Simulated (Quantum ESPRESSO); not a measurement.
# The valence band of MnSb as photoemission sees it, part 5 of 19

What would valence photoemission of MnSb look like, and what sets its shape?

Quantum ESPRESSO 7.5; DFT, PBE, plane waves, ultrasoft GBRV pseudopotentials, scalar-relativistic (the session's first sound run).

So far. Step 4 (Projected DOS and spectra): At the Fermi level the DOS is 2.24 states/eV a cell, and on the broadened curves Mn 3d holds 59 % of the total there. Step 5 (The base run: bands): Of the bands kept, 7 cross the Fermi level on this path, both spins counted.

The database entry behind the starting cell differs from later determinations by our own check (a about 0.5 % long), so it need not match the best structure at ambient conditions.

### 6. With spin–orbit coupling: self-consistent run

This step: DFT, PBE, plane waves, norm-conserving PseudoDojo pseudopotentials, with spin-orbit coupling (Quantum ESPRESSO 7.5).

Spin–orbit coupling splits and shifts levels of heavy atoms, so the bands are solved again with spinors.

Contents of scf.in:

```
&control
  calculation = 'scf'
  prefix = 'pes'
  outdir = './tmp'
  pseudo_dir = './pp'
  tprnfor = .true.
  tstress = .true.
/
&system
  ibrav = 0
  nat = 4
  ntyp = 2
  ecutwfc = 96.0
  ecutrho = 384.0
  occupations = 'smearing'
  nbnd = 86
  smearing = 'fd'
  degauss = 0.00367
  starting_magnetization(2) = 0.267
  noncolin = .true.
  lspinorb = .true.
/
&electrons
  conv_thr = 2.4e-08
  mixing_beta = 0.3
  electron_maxstep = 120
/
ATOMIC_SPECIES
Sb 121.7600 Sb.upf
Mn 54.9380 Mn.upf
CELL_PARAMETERS angstrom
 4.150000000 0.000000000 0.000000000
 -2.075000000 3.594005426 0.000000000
 0.000000000 0.000000000 5.780000000
ATOMIC_POSITIONS crystal
Sb 0.666666667 0.333333333 0.750000000
Sb 0.333333333 0.666666667 0.250000000
Mn 0.000000000 0.000000000 0.500000000
Mn 0.000000000 0.000000000 0.000000000
K_POINTS automatic
12 12 6 0 0 0
```

The run is started by

```bash
OMP_NUM_THREADS=1 mpirun -n 4 pw.x -nk 4 -in scf.in > scf.out
```

The log of the run:

```text
[banner, memory and clock lines left out]
Program PWSCF v.7.5 starts

          URL

     Fixed quantization axis for GGA:     0.000000    0.000000    1.000000
     Message from routine setup:
     using ibrav=0 with symmetry is DISCOURAGED, use correct ibrav instead

     G-vector sticks info

     bravais-lattice index     =            0
     lattice parameter (alat)  =       7.8424  a.u.
     unit-cell volume          =     581.7699 (a.u.)^3
     number of atoms/cell      =            4
     number of atomic types    =            2
     number of electrons       =        60.00
     number of Kohn-Sham states=           86
     kinetic-energy cutoff     =      96.0000  Ry
     charge density cutoff     =     384.0000  Ry
     scf convergence threshold =      2.4E-08
     mixing beta               =       0.3000
     number of iterations used =            8  plain     mixing
     Exchange-correlation= PBE
                           (   1   4   3   4   0   0   0)
     Noncollinear calculation with spin-orbit

     celldm(1)=   7.842363  celldm(2)=   0.000000  celldm(3)=   0.000000
     celldm(4)=   0.000000  celldm(5)=   0.000000  celldm(6)=   0.000000

     crystal axes: (cart. coord. in units of alat)
               a(1) = (   1.000000   0.000000   0.000000 )
               a(2) = (  -0.500000   0.866025   0.000000 )
               a(3) = (   0.000000   0.000000   1.392771 )

     reciprocal axes: (cart. coord. in units 2 pi/alat)
               b(1) = (  1.000000  0.577350 -0.000000 )
               b(2) = (  0.000000  1.154701  0.000000 )
               b(3) = (  0.000000 -0.000000  0.717993 )

     PseudoPot. # 1 for Sb read from file:
     ./pp/Sb.upf
     Pseudo is Norm-conserving + core correction, Zval = 15.0
     Generated using ONCVPSP code by D. R. Hamann
     Using radial grid of 1468 points, 10 beta functions with:
                l(1) =   0
                l(2) =   0
                l(3) =   1
                l(4) =   1
                l(5) =   1
                l(6) =   1
                l(7) =   2
                l(8) =   2
                l(9) =   2
               l(10) =   2

     PseudoPot. # 2 for Mn read from file:
     ./pp/Mn.upf
     Pseudo is Norm-conserving + core correction, Zval = 15.0
     Generated using ONCVPSP code by D. R. Hamann
     Using radial grid of 1464 points, 10 beta functions with:
                l(1) =   0
                l(2) =   0
                l(3) =   1
                l(4) =   1
                l(5) =   1
                l(6) =   1
                l(7) =   2
                l(8) =   2
                l(9) =   2
               l(10) =   2

     atomic species   valence    mass     pseudopotential
     Sb               15.00   121.76000     Sb( 1.00)
     Mn               15.00    54.93800     Mn( 1.00)

     24 Sym. Ops., with inversion, found (12 have fractional translation)

   Cartesian axes

     site n.     atom                  positions (alat units)
         1        Sb     tau(   1) = (   0.5000000   0.2886751   1.0445783  )
         2        Sb     tau(   2) = (  -0.0000000   0.5773503   0.3481928  )
         3        Mn     tau(   3) = (   0.0000000   0.0000000   0.6963855  )
         4        Mn     tau(   4) = (   0.0000000   0.0000000   0.0000000  )

     number of k points=    76  Fermi-Dirac smearing, width (Ry)=  0.0037
                       cart. coord. in units 2pi/alat
        k(    1) = (   0.0000000   0.0000000   0.0000000), wk =   0.0011574
        k(    2) = (   0.0000000   0.0000000   0.1196655), wk =   0.0023148
        k(    3) = (   0.0000000   0.0000000   0.2393310), wk =   0.0023148
        k(    4) = (   0.0000000   0.0000000  -0.3589965), wk =   0.0011574
        k(    5) = (   0.0000000   0.0962250   0.0000000), wk =   0.0069444
        k(    6) = (   0.0000000   0.0962250   0.1196655), wk =   0.0138889
        k(    7) = (   0.0000000   0.0962250   0.2393310), wk =   0.0138889
        k(    8) = (   0.0000000   0.0962250  -0.3589965), wk =   0.0069444
        k(    9) = (   0.0000000   0.1924501   0.0000000), wk =   0.0069444
        k(   10) = (   0.0000000   0.1924501   0.1196655), wk =   0.0138889
        k(   11) = (   0.0000000   0.1924501   0.2393310), wk =   0.0138889
        k(   12) = (   0.0000000   0.1924501  -0.3589965), wk =   0.0069444
        k(   13) = (   0.0000000   0.2886751   0.0000000), wk =   0.0069444
        k(   14) = (   0.0000000   0.2886751   0.1196655), wk =   0.0138889
        k(   15) = (   0.0000000   0.2886751   0.2393310), wk =   0.0138889
        k(   16) = (   0.0000000   0.2886751  -0.3589965), wk =   0.0069444
[...]
k(   69) = (   0.2500000   0.5292377   0.0000000), wk =   0.0138889
        k(   70) = (   0.2500000   0.5292377   0.1196655), wk =   0.0277778
        k(   71) = (   0.2500000   0.5292377   0.2393310), wk =   0.0277778
        k(   72) = (   0.2500000   0.5292377  -0.3589965), wk =   0.0138889
        k(   73) = (   0.3333333   0.5773503   0.0000000), wk =   0.0023148
        k(   74) = (   0.3333333   0.5773503   0.1196655), wk =   0.0046296
        k(   75) = (   0.3333333   0.5773503   0.2393310), wk =   0.0046296
        k(   76) = (   0.3333333   0.5773503  -0.3589965), wk =   0.0023148

     Dense  grid:    73983 G-vectors     FFT dimensions: (  50,  50,  72)

     Generating pointlists ...
     new r_m :   0.2781 (alat units)  2.1811 (a.u.) for type    1
     new r_m :   0.2781 (alat units)  2.1811 (a.u.) for type    2

     Initial potential from superposition of free atoms

     starting charge      59.9978, renormalised to      60.0000

     atom number    1 relative position :    0.5000   0.2887   1.0446
     charge :    12.562588  (integrated on a sphere of radius 0.278)
     magnetization :          0.000000    0.000000    0.067575
     magnetization/charge:    0.000000    0.000000    0.005379
     polar coord.: r, theta, phi [deg] :     0.067575    0.000000  360.000000

     atom number    2 relative position :   -0.0000   0.5774   0.3482
     charge :    12.562588  (integrated on a sphere of radius 0.278)
     magnetization :          0.000000    0.000000    0.067575
     magnetization/charge:    0.000000    0.000000    0.005379
     polar coord.: r, theta, phi [deg] :     0.067575    0.000000  360.000000

     atom number    3 relative position :    0.0000   0.0000   0.6964
     charge :    13.661713  (integrated on a sphere of radius 0.278)
     magnetization :          0.000000    0.000000    3.554626
     magnetization/charge:    0.000000    0.000000    0.260189
[...]
19.6197  19.7339  20.5364  20.6643  20.6822  20.7987

          k = 0.0000 0.0000 0.1197 (  9226 PWs)   bands (ev):

   -68.6297 -68.6237 -65.1550 -65.1482 -38.0953 -38.0902 -37.4898 -37.4238
   -37.1773 -37.1705 -34.1660 -34.1616 -33.7297 -33.6488 -33.4360 -33.4277
   -17.1884 -17.1851 -17.1826 -17.1780 -17.1777 -17.1751 -17.1660 -17.1613
   -15.9580 -15.9477 -15.9449 -15.9439 -15.9420 -15.9411 -15.9404 -15.9370
   -15.9303 -15.9250 -15.9141 -15.9131   0.9786   0.9896   3.3119   3.4211
     7.3265   7.7363   8.4796   8.5537   9.1120   9.3958   9.3967   9.5328
[...]
19.0640  19.1390  20.0194  20.0972  20.2718  20.5962

          k = 0.0000 0.0000 0.2393 (  9286 PWs)   bands (ev):

[...]
18.4380  18.4755  19.2387  19.2717  19.6912  19.7687

          k = 0.0000 0.0000-0.3590 (  9250 PWs)   bands (ev):

[...]
18.6849  18.6849  18.7073  18.7073  19.3655  19.3655

          k = 0.0000 0.0962 0.0000 (  9217 PWs)   bands (ev):

[...]
18.9869  19.3249  19.8881  19.9453  20.2045  20.3084

          k = 0.0000 0.0962 0.1197 (  9225 PWs)   bands (ev):

[...]
18.6510  19.1275  19.2824  19.9502  20.3468  20.8318

          k = 0.0000 0.0962 0.2393 (  9262 PWs)   bands (ev):

[...]
18.6271  18.6749  18.9608  19.3990  20.0849  20.4074

          k = 0.0000 0.0962-0.3590 (  9244 PWs)   bands (ev):

[...]
18.4163  18.4163  18.9282  18.9282  20.0480  20.0480

          k = 0.0000 0.1925 0.0000 (  9191 PWs)   bands (ev):

[...]
18.9222  19.2261  19.3093  19.4072  19.4724  19.8317

          k = 0.0000 0.1925 0.1197 (  9224 PWs)   bands (ev):

[...]
19.2006  19.3130  19.6558  19.8054  19.9000  20.2379

          k = 0.0000 0.1925 0.2393 (  9248 PWs)   bands (ev):

[...]
19.2685  19.3254  19.7967  19.9009  20.0964  20.6154

          k = 0.0000 0.1925-0.3590 (  9260 PWs)   bands (ev):

[...]
19.0798  19.0798  19.5520  19.5520  21.1058  21.1058

          k = 0.0000 0.2887 0.0000 (  9225 PWs)   bands (ev):

[...]
19.4744  19.6643  19.8541  20.4156  20.7119  21.2323

          k = 0.0000 0.2887 0.1197 (  9232 PWs)   bands (ev):

[...]
19.5317  19.7980  20.0128  20.5465  20.6369  21.1911

          k = 0.0000 0.2887 0.2393 (  9237 PWs)   bands (ev):

[...]
19.8327  19.9011  20.1684  20.7011  20.8042  21.2615

          k = 0.0000 0.2887-0.3590 (  9248 PWs)   bands (ev):

[...]
19.9400  19.9400  20.4135  20.4135  21.0142  21.0142

          k = 0.0000 0.3849 0.0000 (  9237 PWs)   bands (ev):

[...]
k = 0.0000 0.3849 0.1197 (  9251 PWs)   bands (ev):

[...]
k = 0.0000 0.3849 0.2393 (  9246 PWs)   bands (ev):

[...]
k = 0.0000 0.3849-0.3590 (  9232 PWs)   bands (ev):

[...]
k = 0.0000 0.4811 0.0000 (  9262 PWs)   bands (ev):

[...]
k = 0.0000 0.4811-0.3590 (  9250 PWs)   bands (ev):

[...]
k = 0.0000-0.5774 0.0000 (  9246 PWs)   bands (ev):

[...]
k = 0.0000-0.5774 0.1197 (  9244 PWs)   bands (ev):

[...]
k = 0.0000-0.5774 0.2393 (  9250 PWs)   bands (ev):

[...]
k = 0.0000-0.5774-0.3590 (  9260 PWs)   bands (ev):

[...]
k = 0.0833 0.1443-0.3590 (  9276 PWs)   bands (ev):

[...]
k = 0.0833 0.2406-0.3590 (  9250 PWs)   bands (ev):

[...]
k = 0.0833 0.3368-0.3590 (  9244 PWs)   bands (ev):

[...]
k = 0.0833 0.4330-0.3590 (  9248 PWs)   bands (ev):

[...]
k = 0.0833 0.5292-0.3590 (  9242 PWs)   bands (ev):

[...]
k = 0.1667 0.2887-0.3590 (  9244 PWs)   bands (ev):

[...]
k = 0.1667 0.3849-0.3590 (  9226 PWs)   bands (ev):

[...]
k = 0.1667 0.4811-0.3590 (  9246 PWs)   bands (ev):

[...]
k = 0.1667 0.5774-0.3590 (  9240 PWs)   bands (ev):

[...]
k = 0.2500 0.4330 0.1197 (  9239 PWs)   bands (ev):

[...]
k = 0.2500 0.4330 0.2393 (  9244 PWs)   bands (ev):

[...]
k = 0.2500 0.4330-0.3590 (  9242 PWs)   bands (ev):

[...]
k = 0.2500 0.5292 0.0000 (  9243 PWs)   bands (ev):

[...]
k = 0.2500 0.5292 0.1197 (  9239 PWs)   bands (ev):

[...]
k = 0.2500 0.5292 0.2393 (  9241 PWs)   bands (ev):

[...]
k = 0.2500 0.5292-0.3590 (  9240 PWs)   bands (ev):

[...]
19.6259  19.6290  20.3273  20.3403  21.0829  21.1118

          k = 0.3333 0.5774 0.0000 (  9276 PWs)   bands (ev):

[...]
21.1270  21.2342  22.2900  22.3132  22.7270  22.8359

          k = 0.3333 0.5774 0.1197 (  9246 PWs)   bands (ev):

[...]
20.9001  20.9023  20.9704  21.1484  21.5405  21.5501

          k = 0.3333 0.5774 0.2393 (  9210 PWs)   bands (ev):

[...]
20.4865  20.6664  20.6741  20.7856  21.0381  21.0723

          k = 0.3333 0.5774-0.3590 (  9258 PWs)   bands (ev):

[...]
-17.1840 -17.1822 -17.1799 -17.1791 -17.1776 -17.1760 -17.1609 -17.1603
   -15.9540 -15.9502 -15.9415 -15.9403 -15.9393 -15.9393 -15.9376 -15.9342
   -15.9317 -15.9256 -15.9092 -15.9090   3.2383   3.2440   3.3147   3.3205
     7.5786   7.6961   7.8499   7.8854   8.0897   8.0906   8.2084   8.4323
     9.1822   9.2294   9.7002   9.7383   9.9874   9.9953  10.5091  10.5168
    10.5260  10.5785  11.1691  11.2306  12.9515  12.9550  13.2020  13.2122
    13.5774  13.6130  13.8724  13.9261  15.2581  15.4375  16.4151  16.5222
    17.9261  17.9517  18.4253  18.4470  18.5007  18.6991  19.2098  19.4564
    20.1308  20.2317  20.6927  20.7199  20.9765  21.0242

     the Fermi energy is    12.4068 ev

!    total energy              =    -799.32699530 Ry
     estimated scf accuracy    <       0.00000001 Ry
     smearing contrib. (-TS)   =      -0.00117815 Ry
     internal energy E=F+TS    =    -799.32581714 Ry

     The total energy is F=E-TS. E is the sum of the following terms:
     one-electron contribution =    -368.60390857 Ry
     hartree contribution      =     214.41021968 Ry
     xc contribution           =    -164.29115682 Ry
     ewald contribution        =    -480.84097143 Ry

     total magnetization       =     0.00    -0.00     6.86 Bohr mag/cell
     absolute magnetization    =     7.79 Bohr mag/cell

     convergence has been achieved in  11 iterations

     Forces acting on atoms (cartesian axes, Ry/au):

     atom    1 type  1   force =    -0.00000000   -0.00000000    0.00000000
     atom    2 type  1   force =    -0.00000000   -0.00000000    0.00000000
     atom    3 type  2   force =     0.00000000    0.00000000   -0.00000000
     atom    4 type  2   force =     0.00000000    0.00000000    0.00000000

     Total force =     0.000000     Total SCF correction =     0.000000

     Computing stress (Cartesian axis) and pressure

          total   stress  (Ry/bohr**3)                   (kbar)     P=      -20.69
  -0.00011581   0.00000000  -0.00000000          -17.04        0.00       -0.00
   0.00000000  -0.00011581   0.00000000            0.00      -17.04        0.00
   0.00000000   0.00000000  -0.00019026            0.00        0.00      -27.99

     XML data file, charge density, pseudopotentials, collected wavefunctions

                                        0.00s GPU  (     989 calls)
```

Wall time 12 min (4 MPI ranks of Arm Neoverse V2, shared host).

Numbers from this step:

```
free energy            : -10875.3978 eV
Fermi energy           : 12.41 eV
pressure               : -2.069 GPa
absolute magnetization : 7.79 μB
```

The run ends at a pressure of -2.07 GPa.

### 7. With spin–orbit coupling: bands

Contents of bands.in:

```
&control
  calculation = 'bands'
  prefix = 'pes'
  outdir = './tmp'
  pseudo_dir = './pp'
  verbosity = 'high'
/
&system
  ibrav = 0
  nat = 4
  ntyp = 2
  ecutwfc = 96.0
  ecutrho = 384.0
  occupations = 'smearing'
  nbnd = 86
  smearing = 'fd'
  degauss = 0.00367
  starting_magnetization(2) = 0.267
  noncolin = .true.
  lspinorb = .true.
/
&electrons
  conv_thr = 2.4e-08
  mixing_beta = 0.3
  electron_maxstep = 120
  diago_full_acc = .true.
/
ATOMIC_SPECIES
Sb 121.7600 Sb.upf
Mn 54.9380 Mn.upf
CELL_PARAMETERS angstrom
 4.150000000 0.000000000 0.000000000
 -2.075000000 3.594005426 0.000000000
 0.000000000 0.000000000 5.780000000
ATOMIC_POSITIONS crystal
Sb 0.666666667 0.333333333 0.750000000
Sb 0.333333333 0.666666667 0.250000000
Mn 0.000000000 0.000000000 0.500000000
Mn 0.000000000 0.000000000 0.000000000
K_POINTS crystal
93
 0.00000000 0.00000000 0.00000000 1
 0.05000000 0.00000000 0.00000000 1
 0.10000000 0.00000000 0.00000000 1
 0.15000000 0.00000000 0.00000000 1
 0.20000000 0.00000000 0.00000000 1
 0.25000000 0.00000000 0.00000000 1
 ! [... 85 more points ...]
 0.33333300 0.33333300 0.05000000 1
 0.33333300 0.33333300 0.00000000 1
```

The run is started by

```bash
OMP_NUM_THREADS=1 mpirun -n 4 pw.x -nk 4 -in bands.in > bands.out
```

The log of the run:

```text
[banner, memory and clock lines left out]
Program PWSCF v.7.5 starts

          URL

     Atomic positions and unit cell read from directory:
     ./tmp/pes.save/

     Fixed quantization axis for GGA:     0.000000    0.000000    1.000000
     Message from routine setup:
     using ibrav=0 with symmetry is DISCOURAGED, use correct ibrav instead

     G-vector sticks info

     bravais-lattice index     =            0
     lattice parameter (alat)  =       7.8424  a.u.
     unit-cell volume          =     581.7699 (a.u.)^3
     number of atoms/cell      =            4
     number of atomic types    =            2
     number of electrons       =        60.00
     number of Kohn-Sham states=           86
     kinetic-energy cutoff     =      96.0000  Ry
     charge density cutoff     =     384.0000  Ry
     Exchange-correlation= PBE
                           (   1   4   3   4   0   0   0)
     Noncollinear calculation with spin-orbit

     celldm(1)=   7.842363  celldm(2)=   0.000000  celldm(3)=   0.000000
     celldm(4)=   0.000000  celldm(5)=   0.000000  celldm(6)=   0.000000

     crystal axes: (cart. coord. in units of alat)
               a(1) = (   1.000000   0.000000   0.000000 )
               a(2) = (  -0.500000   0.866025   0.000000 )
               a(3) = (   0.000000   0.000000   1.392771 )

     reciprocal axes: (cart. coord. in units 2 pi/alat)
               b(1) = (  1.000000  0.577350 -0.000000 )
               b(2) = (  0.000000  1.154701  0.000000 )
               b(3) = (  0.000000 -0.000000  0.717993 )

     PseudoPot. # 1 for Sb read from file:
     ./pp/Sb.upf
     Pseudo is Norm-conserving + core correction, Zval = 15.0
     Generated using ONCVPSP code by D. R. Hamann
     Using radial grid of 1468 points, 10 beta functions with:
                l(1) =   0
                l(2) =   0
                l(3) =   1
[...]
PseudoPot. # 2 for Mn read from file:
     ./pp/Mn.upf
     Pseudo is Norm-conserving + core correction, Zval = 15.0
     Generated using ONCVPSP code by D. R. Hamann
     Using radial grid of 1464 points, 10 beta functions with:
[...]
l(9) =   2
               l(10) =   2

     atomic species   valence    mass     pseudopotential
     Sb               15.00   121.76000     Sb( 1.00)
     Mn               15.00    54.93800     Mn( 1.00)

     24 Sym. Ops., with inversion, found (12 have fractional translation)

                                    s                        frac. trans.

      isym =  1     identity

 Time Reversal            0
 cryst.   s( 1) = (     1          0          0      )
                  (     0          1          0      )
                  (     0          0          1      )

 cart.    s( 1) = (  1.0000000  0.0000000  0.0000000 )
                  (  0.0000000  1.0000000  0.0000000 )
[...]
cart.    s(22) = ( -0.5000000 -0.8660254  0.0000000 )    f =( -0.0000000 )
                  ( -0.8660254  0.5000000  0.0000000 )       (  0.0000000 )
                  (  0.0000000  0.0000000  1.0000000 )       (  0.6963855 )

      isym = 23     inv. 180 deg rotation - cryst. axis [0,1,0]

 Time Reversal            1
 cryst.   s(23) = (     1          1          0      )
[...]
cart.    s(23) = (  0.5000000  0.8660254  0.0000000 )
[...]
isym = 24     inv. 180 deg rotation - cryst. axis [1,1,0]

 Time Reversal            1
 cryst.   s(24) = (     0         -1          0      )
[...]
cart.    s(24) = (  0.5000000 -0.8660254  0.0000000 )
                  ( -0.8660254 -0.5000000  0.0000000 )
                  (  0.0000000  0.0000000  1.0000000 )

   Cartesian axes

     site n.     atom                  positions (alat units)
         1        Sb     tau(   1) = (   0.5000000   0.2886751   1.0445783  )
         2        Sb     tau(   2) = (  -0.0000000   0.5773503   0.3481928  )
         3        Mn     tau(   3) = (   0.0000000   0.0000000   0.6963855  )
         4        Mn     tau(   4) = (   0.0000000   0.0000000   0.0000000  )

   Crystallographic axes

     site n.     atom                  positions (cryst. coord.)
         1        Sb     tau(   1) = (  0.6666667  0.3333333  0.7500000  )
         2        Sb     tau(   2) = (  0.3333333  0.6666667  0.2500000  )
         3        Mn     tau(   3) = (  0.0000000  0.0000000  0.5000000  )
         4        Mn     tau(   4) = (  0.0000000  0.0000000  0.0000000  )

     number of k points=    93  Fermi-Dirac smearing, width (Ry)=  0.0037
                       cart. coord. in units 2pi/alat
        k(    1) = (   0.0000000   0.0000000   0.0000000), wk =   0.0107527
        k(    2) = (   0.0500000   0.0288675   0.0000000), wk =   0.0107527
        k(    3) = (   0.1000000   0.0577350   0.0000000), wk =   0.0107527
[...]
cryst. coord.
[...]
k(   92) = (   0.3333330   0.3333330   0.0500000), wk =   0.0107527
        k(   93) = (   0.3333330   0.3333330   0.0000000), wk =   0.0107527

     Dense  grid:    73983 G-vectors     FFT dimensions: (  50,  50,  72)

     Dynamical RAM for                 wfc:      24.25 MB

     Dynamical RAM for     wfc (w. buffer):      24.25 MB

     Dynamical RAM for           str. fact:       2.26 MB

     Dynamical RAM for           local pot:       0.00 MB

     Dynamical RAM for          nlocal pot:      19.18 MB

     Dynamical RAM for                qrad:       8.24 MB

     Dynamical RAM for          rho,v,vnew:      30.03 MB

     Dynamical RAM for           G-vectors:       4.80 MB

     Dynamical RAM for          h,s,v(r/c):       1.35 MB

     Dynamical RAM for          <psi|beta>:       0.36 MB

     Dynamical RAM for                 psi:      48.51 MB

     Dynamical RAM for                hpsi:      48.51 MB

     Dynamical RAM for      wfcinit/wfcrot:      36.55 MB

     Generating pointlists ...
     new r_m :   0.2781 (alat units)  2.1811 (a.u.) for type    1
     new r_m :   0.2781 (alat units)  2.1811 (a.u.) for type    2

     The potential is recalculated from file :
     ./tmp/pes.save/charge-density

     Starting wfcs are   76 randomized atomic wfcs +   10 random wfcs

     Band Structure Calculation
     Davidson diagonalization with overlap

     Computing kpt #:     1  of    24 on this pool
```

Run time: 20 s. Hardware: 4 MPI ranks.

The run was cut off at its time limit.

(Part 5 of 19 ends here.)

[Logs are printed without paths, hosts, clocks, repeated set-up lines and the standing remarks that a program may print on its own settings, such as how far it seeks lower states.]

[Hosts, paths, dates, database ids (printed as entryN), source tags and the programs' standing remarks are cut or masked in the printed files.]

[Maps of the electrostatic potential energy from the unnamed code leave out the sawtooth potential of an applied field or a dipole correction, so their vacuum need not be flat; work functions include it.]

[Peak lists hold at most the 14 tallest peaks of each spectrum; further lines can be left out.]
